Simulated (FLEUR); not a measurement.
# Magnetic state of FeAgO2 from several starts

Wanted: the moments of FeAgO2 and the energy of each order that was tried.

Method: PBEsol; all-electron FLAPW, Dirac cores, scalar-relativistic bands, in FLEUR MaX-R8.1.

## 1. Set-up

Symmetry: R-3m, No. 166, trigonal system. Conventional cell: a = 3.039 Å, b = 3.039 Å, c = 18.590 Å, α = 90.00°, β = 90.00°, γ = 120.00°. Nearest to Fe lie 6 O at 2.04 Å. Nearest to Ag lie 2 O at 2.07 Å. Nearest to O lie 3 Fe at 2.04 Å and 1 Ag at 2.07 Å. Farther neighbours and most contacts between anions are not listed.

## 2. Run 1 (ferro +)

The parallel start comes first: it shows whether parallel moments hold.

inpgen writes inp.xml from crystal.txt; cutoffs, mixing, functional, smearing and local orbitals are then set in the file. The k list default-1 (kpts.xml, not shown) is a Γ-centred 8×8×8 mesh; where the ranks do not divide the number of points, some are split in two of half the weight.

inp.xml reads:

```
<?xml version="1.0" encoding="UTF-8" standalone="no"?>
<fleurInput fleurInputVersion="0.39">
   <comment>
      FeAgO2
   </comment>
   <calculationSetup>
      <cutoffs Kmax="4.4" Gmax="13.2" GmaxXC="13.2" numbands="0"/>
      <scfLoop itmax="130" minDistance="0.00002" maxIterBroyd="15" imix="Anderson" alpha="0.05" precondParam="0.0" spinf="2.0" sdNocoIR="T"/>
      <coreElectrons ctail="T" frcor="F" kcrel="0" coretail_lmax="0"/>
      <xcFunctional name="PBEs" relativisticCorrections="F"/>
      <magnetism jspins="2"/>
      <soc l_soc="F" theta="0.0" phi="0.0" spav="F"/>
      <expertModes spex="0" secvar="F"/>
      <geometryOptimization l_f="F" forcealpha="1.0" forcemix="BFGS" epsdisp="0.00001" epsforce="0.00001"/>
      <ldaU l_linMix="F" mixParam="0.05" spinf="1.0"/>
   </calculationSetup>
   <cell>
      <bzIntegration valenceElectrons="45.0" mode="hist" fermiSmearingEnergy="0.00293995">
         <kPointListSelection listName="default-1"/>
         <xi:include xmlns:xi="http://www.w3.org/2001/XInclude" href="kpts.xml"> </xi:include>
      </bzIntegration>
      <xi:include xmlns:xi="http://www.w3.org/2001/XInclude" href="sym.xml"> </xi:include>
      <bulkLattice scale="1.0">
         <bravaisMatrix>
            <row-1>    2.8715333326170325     1.6578805425142364    11.7100028855009892</row-1>
            <row-2>   -2.8715333326170325     1.6578805425142364    11.7100028855009892</row-2>
            <row-3>    0.0000000000000000    -3.3157610851985480    11.7100028854820923</row-3>
         </bravaisMatrix>
      </bulkLattice>
   </cell>
   <atomSpecies>
      <species name="Iron (Fe) 4.001" element="Fe" atomicNumber="26">
         <mtSphere radius="2.4" gridPoints="793" logIncrement="0.015"/>
         <atomicCutoffs lmax="10" lnonsphr="8"/>
         <electronConfig flipSpins="F">
            <coreConfig>(1s1/2) (2s1/2) (2p1/2) (2p3/2)</coreConfig>
            <valenceConfig>(3s1/2) (3p1/2) (3p3/2) (4s1/2) (3d3/2) (3d5/2)</valenceConfig>
            <stateOccupation state="(3d3/2)" spinUp="2.0" spinDown="0.4"/>
            <stateOccupation state="(3d5/2)" spinUp="3.0" spinDown="0.6"/>
         </electronConfig>
         <energyParameters s="4" p="4" d="3" f="4"/>
         <lo type="SCLO" l="0" n="3" eDeriv="0"/>
         <lo type="SCLO" l="1" n="3" eDeriv="0"/>
      </species>
      <species name="Silver (Ag)" element="Ag" atomicNumber="47">
         <mtSphere radius="2.45" gridPoints="811" logIncrement="0.016"/>
         <atomicCutoffs lmax="10" lnonsphr="8"/>
         <electronConfig flipSpins="F">
            <coreConfig>(1s1/2) (2s1/2) (2p1/2) (2p3/2) (3s1/2) (3p1/2) (3p3/2) (4s1/2) (3d3/2) (3d5/2)</coreConfig>
            <valenceConfig>(4p1/2) (4p3/2) (5s1/2) (4d3/2) (4d5/2)</valenceConfig>
            <stateOccupation state="(5s1/2)" spinUp="0.500000" spinDown="0.500000"/>
         </electronConfig>
         <energyParameters s="5" p="5" d="4" f="4"/>
         <lo type="SCLO" l="1" n="4" eDeriv="0"/>
      </species>
      <species name="Oxygen (O)" element="O" atomicNumber="8">
         <mtSphere radius="1.35" gridPoints="447" logIncrement="0.023"/>
         <atomicCutoffs lmax="6" lnonsphr="4"/>
         <electronConfig flipSpins="F">
            <coreConfig>(1s1/2)</coreConfig>
            <valenceConfig>(2s1/2) (2p1/2) (2p3/2)</valenceConfig>
            <stateOccupation state="(2p1/2)" spinUp="0.666667" spinDown="0.666667"/>
            <stateOccupation state="(2p3/2)" spinUp="1.333333" spinDown="1.333333"/>
         </electronConfig>
         <energyParameters s="2" p="2" d="3" f="4"/>
      </species>
   </atomSpecies>
   <atomGroups>
      <atomGroup species="Iron (Fe) 4.001">
         <relPos label="                   1">1.000/2.000 1.000/2.000 1.000/2.000</relPos>
         <force calculate="T" relaxXYZ="TTT"/>
      </atomGroup>
      <atomGroup species="Silver (Ag)">
         <relPos label="                   2">.0000000000 .0000000000 .0000000000</relPos>
         <force calculate="T" relaxXYZ="TTT"/>
      </atomGroup>
      <atomGroup species="Oxygen (O)">
         <relPos label="                   3">.1112000000 .1112000000 .1112000000</relPos>
         <relPos label="                   4">-.1112000000 -.1112000000 -.1112000000</relPos>
         <force calculate="T" relaxXYZ="TTT"/>
      </atomGroup>
   </atomGroups>
   <output dos="F" band="F" slice="F">
      <bandDOS minEnergy="-.5*Htr" maxEnergy="0.5*Htr" sigma="0.015" storeEVData="T"/>
      <plotting iplot="0" polar="F">
         <plot TwoD="T" vec1="  1.0  0.0  0.0" vec2="  0.0  1.0  0.0" vec3="  0.0  0.0  1.0" zero="  0.0  0.0  0.0" file="plot"/>
      </plotting>
      <moessbauerParams electricFieldGradient="F" isomerShift="F" coreHyperfine="F" valenceHyperfine="F"/>
   </output>
</fleurInput>
```

crystal.txt reads:

```
FeAgO2
&input film=F cartesian=F /
1.51954999999  0.87731260151  6.19666666670
-1.51954999999  0.87731260151  6.19666666670
0.00000000000  -1.75462520311  6.19666666669
1.8897261246
1.0 1.0 1.0

4
26 0.50000000000  0.50000000000  0.50000000000 : 4.001
47 0.00000000000  0.00000000000  0.00000000000
8 0.11120000000  0.11120000000  0.11120000000
8 0.88880000000  0.88880000000  0.88880000000

&kpt div1=8 div2=8 div3=8 gamma=T /
```

Launch:

```bash
> OMP_NUM_THREADS=1 inpgen -f crystal.txt > inpgen.log  # inp.xml is then edited as shown
> OMP_NUM_THREADS=1 mpirun -n 4 fleur_MPI > fleur.log
```

Log:

```text
Welcome to FLEUR        (www.flapw.de)
      MaX-Release 8.1          (www.max-centre.eu)

 ========== k-point set info ==========
 Selected k-point list: default-1
 k-point list type: mesh
 0 x 0 x 0
 Number of k points: 68

 ------------Calculation Setup---------------------------
 Number of MPI-tasks      :            4
 Number of PE/node        :            4
 Number of OMP-threads    :            1
 k-points in parallel     :            4
 pe's per k-point         :            1
 No of k-point loops      :           17
 Eigenvalue solver        :       lapack
 Number of basis functions:          513
 Approximate size of matrices (H+S) per k-point:         0.004 GB
 --------------------------------------------------------
 Iteration:     1   Distance:      29.95511198 me/bohr^3
 Iteration:     2   Distance:      22.50991186 me/bohr^3
 Iteration:     3   Distance:      19.35500606 me/bohr^3
 Iteration:     4   Distance:      10.47279681 me/bohr^3
 Iteration:     5   Distance:       8.79587583 me/bohr^3
 Iteration:     6   Distance:       6.89938193 me/bohr^3
 Iteration:     7   Distance:       5.05160849 me/bohr^3
 Iteration:     8   Distance:       2.19041639 me/bohr^3
 Iteration:     9   Distance:       1.42196628 me/bohr^3
 Iteration:    10   Distance:       0.84983674 me/bohr^3
[... 14 iterations left out ...]
 Iteration:    25   Distance:       0.00116810 me/bohr^3
 Iteration:    26   Distance:       0.00152072 me/bohr^3
 Iteration:    27   Distance:       0.00086523 me/bohr^3
 Iteration:    28   Distance:       0.00042014 me/bohr^3
 Iteration:    29   Distance:       0.00010948 me/bohr^3
 Iteration:    30   Distance:       0.00010039 me/bohr^3
 Iteration:    31   Distance:       0.00004983 me/bohr^3
 Iteration:    32   Distance:       0.00003176 me/bohr^3
 Iteration:    33   Distance:       0.00002023 me/bohr^3
 Iteration:    34   Distance:       0.00000941 me/bohr^3

 ********************************************************************
 Run finished successfully
 Stop message:
   all done
 ********************************************************************

--- out.xml (last complete iteration) ---
<iteration numberForCurrentRun="   34" overallNumber="   34">
         [... left out ...]
         <bandgap value="0.0015632497" units="eV"/>
         <sumValenceSingleParticleEnergies value="-25.4240714134" units="Htr"/>
         <FermiEnergy value="0.2614330065" units="Htr"/>
         <valenceDensity>
            <mtCharges spin="1">
               <mtCharge atomType="1" total="9.3435631" s="1.1892310" p="3.2511171" d="4.8168321" f="0.0603292"/>
               <mtCharge atomType="2" total="7.8479523" s="0.1827315" p="3.1108225" d="4.5219210" f="0.0229521"/>
               <mtCharge atomType="3" total="2.2295744" s="0.6819388" p="1.5434183" d="0.0036702" f="0.0004650"/>
            </mtCharges>
            <mtCharges spin="2">
               <mtCharge atomType="1" total="5.5852337" s="1.1646438" p="3.2257044" d="1.1157396" f="0.0562290"/>
               <mtCharge atomType="2" total="7.7813118" s="0.1632493" p="3.0983951" d="4.4900408" f="0.0210135"/>
               <mtCharge atomType="3" total="2.0260246" s="0.6620438" p="1.3612158" d="0.0024886" f="0.0002332"/>
            </mtCharges>
            <spinDependentCharge spin="1" total="24.6989376" interstitial="3.0482734" mtSpheres="21.6506642"/>
            <spinDependentCharge spin="2" total="20.3010624" interstitial="2.8824677" mtSpheres="17.4185947"/>
            <totalCharge value="45.0000000000"/>
         </valenceDensity>
         [... left out ...]
         <allElectronCharges>
            <spinDependentCharge spin="1" total="46.6989376" interstitial="3.0487291" mtSpheres="43.6502085"/>
            <spinDependentCharge spin="2" total="42.3010624" interstitial="2.8829227" mtSpheres="39.4181397"/>
            <totalCharge value="88.9999999852"/>
         </allElectronCharges>
         <magneticMomentsInMTSpheres units="muBohr">
            <globalMagMoment atomType="1" vec="0.00000   0.00000   3.75833"/>
            <localMagMoment atomType="1" vec="0.00000   0.00000   3.75833"/>
            <globalMagMoment atomType="2" vec="0.00000   0.00000   0.06664"/>
            <localMagMoment atomType="2" vec="0.00000   0.00000   0.06664"/>
            <globalMagMoment atomType="3" vec="0.00000   0.00000   0.20355"/>
            <localMagMoment atomType="3" vec="0.00000   0.00000   0.20355"/>
         </magneticMomentsInMTSpheres>
         <moessbauerParams unitsHFF="kG" unitsIS="e/bohr^3" unitsEFG="Htr/bohr^2">
         </moessbauerParams>
         <totalEnergy value="    -6736.4017077802" units="Htr">
            <sumOfEigenvalues value="    -3992.9648069162">
               <coreElectrons value="-3967.5407355028"/>
               <valenceElectrons value="-25.4240714134"/>
            </sumOfEigenvalues>
            <densityCoulombPotentialIntegral value="-10705.7412487049"/>
            <densityEffectivePotentialIntegral value="-10992.0368164230"/>
            <chargeDenXCDenIntegral value="-218.1825439715"/>
            <FockExchangeEnergyValence value="0.0000000000"/>
            <FockExchangeEnergyCore value="0.0000000000"/>
            <atomTypeDependentContributions atomType="1">
               <electronNucleiInteractionDifferentMTs value="1518.8234470253"/>
               <MadelungTerm value="-9.0707902299"/>
            </atomTypeDependentContributions>
            <atomTypeDependentContributions atomType="2">
               <electronNucleiInteractionDifferentMTs value="6434.9555811850"/>
               <MadelungTerm value="-19.6880160006"/>
            </atomTypeDependentContributions>
            <atomTypeDependentContributions atomType="3">
               <electronNucleiInteractionDifferentMTs value="170.8152338886"/>
               <MadelungTerm value="-11.0674806336"/>
            </atomTypeDependentContributions>
            <tkbTimesEntropy value="0.0027122895"/>
            <freeEnergy value="-6736.4044200697"/>
            <extrapolationTo0K value="-6736.4030639250"/>
         </totalEnergy>
         <densityConvergence units="me/bohr^3">
            <chargeDensity spin="1" distance="0.0000031478"/>
            <chargeDensity spin="2" distance="0.0000078413"/>
            <overallChargeDensity distance="0.0000094077"/>
            <spinDensity distance="0.0000073679"/>
         </densityConvergence>
      </iteration>
```

Wall time 1.8 min (4 MPI ranks of Intel Xeon 6975P-C (Granite Rapids), shared host); peak memory 0.39 GiB; 7.3 min of CPU time.

Spin moment in the muffin-tin sphere by atom:

```tsv
atom	spin moment in the muffin-tin sphere (μB)
Fe1	3.76
Ag2	0.07
O3	0.20
O4	0.20
```

Read from the output:

| Item | Value |
| --- | --- |
| free energy | -183306.9026 eV |
| program's band gap on this mesh (in a metal only a level spacing) | 0.001563 eV |
| magnetization | 4.398 μB |
| final state | ferromagnetic |

After 34 cycles the largest moment stands at 3.76 μB.

## 3. Run 2 (antiferro q=(1/2,1/2,1/2) +-)

Another pattern of signs weighs the neighbour shells otherwise.

The cell is doubled to 8 atoms to hold this order. The mesh is halved along the doubled vector, so that both cells sample the same points. The k list default-1 (kpts.xml, not shown) is a Γ-centred 4×8×8 mesh.

inp.xml, as its differences from that of step 2:

```diff
@@ -17,3 +17,3 @@
    <cell>
-      <bzIntegration valenceElectrons="45.0" mode="hist" fermiSmearingEnergy="0.00293995">
+      <bzIntegration valenceElectrons="90.0" mode="hist" fermiSmearingEnergy="0.00293995">
          <kPointListSelection listName="default-1"/>
@@ -24,5 +24,5 @@
          <bravaisMatrix>
-            <row-1>    2.8715333326170325     1.6578805425142364    11.7100028855009892</row-1>
-            <row-2>   -2.8715333326170325     1.6578805425142364    11.7100028855009892</row-2>
-            <row-3>    0.0000000000000000    -3.3157610851985480    11.7100028854820923</row-3>
+            <row-1>    5.7430666652529618     3.3157610850095756    23.4200057710208789</row-1>
+            <row-2>    0.0000000000188973     3.3157610850095756    23.4200057710208789</row-2>
+            <row-3>    2.8715333326359298    -1.6578805427032091    23.4200057709830851</row-3>
          </bravaisMatrix>
@@ -39,2 +39,15 @@
             <stateOccupation state="(3d5/2)" spinUp="3.0" spinDown="0.6"/>
+         </electronConfig>
+         <energyParameters s="4" p="4" d="3" f="4"/>
+         <lo type="SCLO" l="0" n="3" eDeriv="0"/>
+         <lo type="SCLO" l="1" n="3" eDeriv="0"/>
+      </species>
+      <species name="Iron (Fe) -4.001" element="Fe" atomicNumber="26">
+         <mtSphere radius="2.4" gridPoints="793" logIncrement="0.015"/>
+         <atomicCutoffs lmax="10" lnonsphr="8"/>
+         <electronConfig flipSpins="F">
+            <coreConfig>(1s1/2) (2s1/2) (2p1/2) (2p3/2)</coreConfig>
+            <valenceConfig>(3s1/2) (3p1/2) (3p3/2) (4s1/2) (3d3/2) (3d5/2)</valenceConfig>
+            <stateOccupation state="(3d3/2)" spinUp="0.4" spinDown="2.0"/>
+            <stateOccupation state="(3d5/2)" spinUp="0.6" spinDown="3.0"/>
          </electronConfig>
@@ -72,4 +85,9 @@
       </atomGroup>
+      <atomGroup species="Iron (Fe) -4.001">
+         <relPos label="                   2">.0000000000 1.000/2.000 1.000/2.000</relPos>
+         <force calculate="T" relaxXYZ="TTT"/>
+      </atomGroup>
       <atomGroup species="Silver (Ag)">
-         <relPos label="                   2">.0000000000 .0000000000 .0000000000</relPos>
+         <relPos label="                   3">-1.000/4.000 .0000000000 .0000000000</relPos>
+         <relPos label="                   4">1.000/4.000 .0000000000 .0000000000</relPos>
          <force calculate="T" relaxXYZ="TTT"/>
@@ -77,4 +95,9 @@
       <atomGroup species="Oxygen (O)">
-         <relPos label="                   3">.1112000000 .1112000000 .1112000000</relPos>
-         <relPos label="                   4">-.1112000000 -.1112000000 -.1112000000</relPos>
+         <relPos label="                   5">-.3056000000 .1112000000 .1112000000</relPos>
+         <relPos label="                   7">.3056000000 -.1112000000 -.1112000000</relPos>
+         <force calculate="T" relaxXYZ="TTT"/>
+      </atomGroup>
+      <atomGroup species="Oxygen (O)">
+         <relPos label="                   6">.1944000000 .1112000000 .1112000000</relPos>
+         <relPos label="                   8">-.1944000000 -.1112000000 -.1112000000</relPos>
          <force calculate="T" relaxXYZ="TTT"/>
```

crystal.txt reads:

```
FeAgO2
&input film=F cartesian=F /
3.03909999999  1.75462520301  12.39333333341
0.00000000001  1.75462520301  12.39333333341
1.51955000000  -0.87731260161  12.39333333339
1.8897261246
1.0 1.0 1.0

8
26 0.75000000000  0.50000000000  0.50000000000 : 4.001
26 0.25000000000  0.50000000000  0.50000000000 : -4.001
47 0.00000000000  0.00000000000  0.00000000000
47 0.50000000000  0.00000000000  0.00000000000
8 0.94440000000  0.11120000000  0.11120000000
8 0.44440000000  0.11120000000  0.11120000000
8 0.55560000000  0.88880000000  0.88880000000
8 0.05560000000  0.88880000000  0.88880000000

&kpt div1=4 div2=8 div3=8 gamma=T /
```

Log:

```text
[banner, memory and clock lines left out]
Welcome to FLEUR        (www.flapw.de)
      MaX-Release 8.1          (www.max-centre.eu)

 ========== k-point set info ==========
 Selected k-point list: default-1
 k-point list type: mesh
 0 x 0 x 0
 Number of k points: 80

 [... set-up left out ...]
 Iteration:     1   Distance:      30.10427790 me/bohr^3
 Iteration:     2   Distance:      22.54395584 me/bohr^3
 Iteration:     3   Distance:      19.42415301 me/bohr^3
 Iteration:     4   Distance:      10.39503605 me/bohr^3
 Iteration:     5   Distance:       8.86600802 me/bohr^3
 Iteration:     6   Distance:       6.95954945 me/bohr^3
 Iteration:     7   Distance:       4.78661536 me/bohr^3
 Iteration:     8   Distance:       2.44294634 me/bohr^3
[... lines left out ...]
 Iteration:    16   Distance:       0.40400202 me/bohr^3
 Iteration:    17   Distance:       0.25351749 me/bohr^3
 Iteration:    18   Distance:       0.09530004 me/bohr^3
 Iteration:    19   Distance:       0.08832122 me/bohr^3
 Iteration:    20   Distance:       0.07641085 me/bohr^3
 Iteration:    21   Distance:       0.05453495 me/bohr^3

--- out.xml (last complete iteration) ---
<iteration numberForCurrentRun="   20" overallNumber="   20">
         [... left out ...]
         <bandgap value="0.0001369754" units="eV"/>
         <sumValenceSingleParticleEnergies value="-50.8521163567" units="Htr"/>
         <FermiEnergy value="0.2613589694" units="Htr"/>
         [... left out ...]
         <magneticMomentsInMTSpheres units="muBohr">
            <globalMagMoment atomType="1" vec="0.00000   0.00000   3.75202"/>
            <globalMagMoment atomType="2" vec="0.00000   0.00000  -3.75135"/>
            <globalMagMoment atomType="3" vec="0.00000   0.00000  -0.00001"/>
            <globalMagMoment atomType="4" vec="0.00000   0.00000  -0.19401"/>
            <globalMagMoment atomType="5" vec="0.00000   0.00000   0.19392"/>
         </magneticMomentsInMTSpheres>
         [... left out ...]
         <totalEnergy value="   -13472.8046053437" units="Htr">
            <sumOfEigenvalues value="    -7985.9109514498">
               <coreElectrons value="-7935.0588350932"/>
               <valenceElectrons value="-50.8521163567"/>
            </sumOfEigenvalues>
         [... left out ...]
            <freeEnergy value="-13472.8097300197"/>
            <extrapolationTo0K value="-13472.8071676817"/>
         </totalEnergy>
         <densityConvergence units="me/bohr^3">
            <chargeDensity spin="1" distance="0.0389391328"/>
            <chargeDensity spin="2" distance="0.0478110004"/>
            <overallChargeDensity distance="0.0420199713"/>
            <spinDensity distance="0.0764108477"/>
         </densityConvergence>
      </iteration>
```

Wall time 12 min (4 MPI ranks); peak memory 1.2 GiB.

The run was cut off at its time limit.

After 21 cycles the density distance stands at 0.055 me/bohr³, still falling.

(Part 1 of 2 ends here.)

[Logs and program files are shortened in this print: banners, set-up blocks, solver, clock and traceback lines can be left out without a mark of their own.]

[Logs are printed without paths, hosts, clocks, repeated set-up lines and the standing remarks that a program may print on its own settings, such as how far it seeks lower states.]

[Hosts, paths, dates, database ids (printed as entryN), source tags and the programs' standing remarks are cut or masked in the printed files.]

[Where a cell is said to come from a database of computed structures, the database is the Materials Project.]
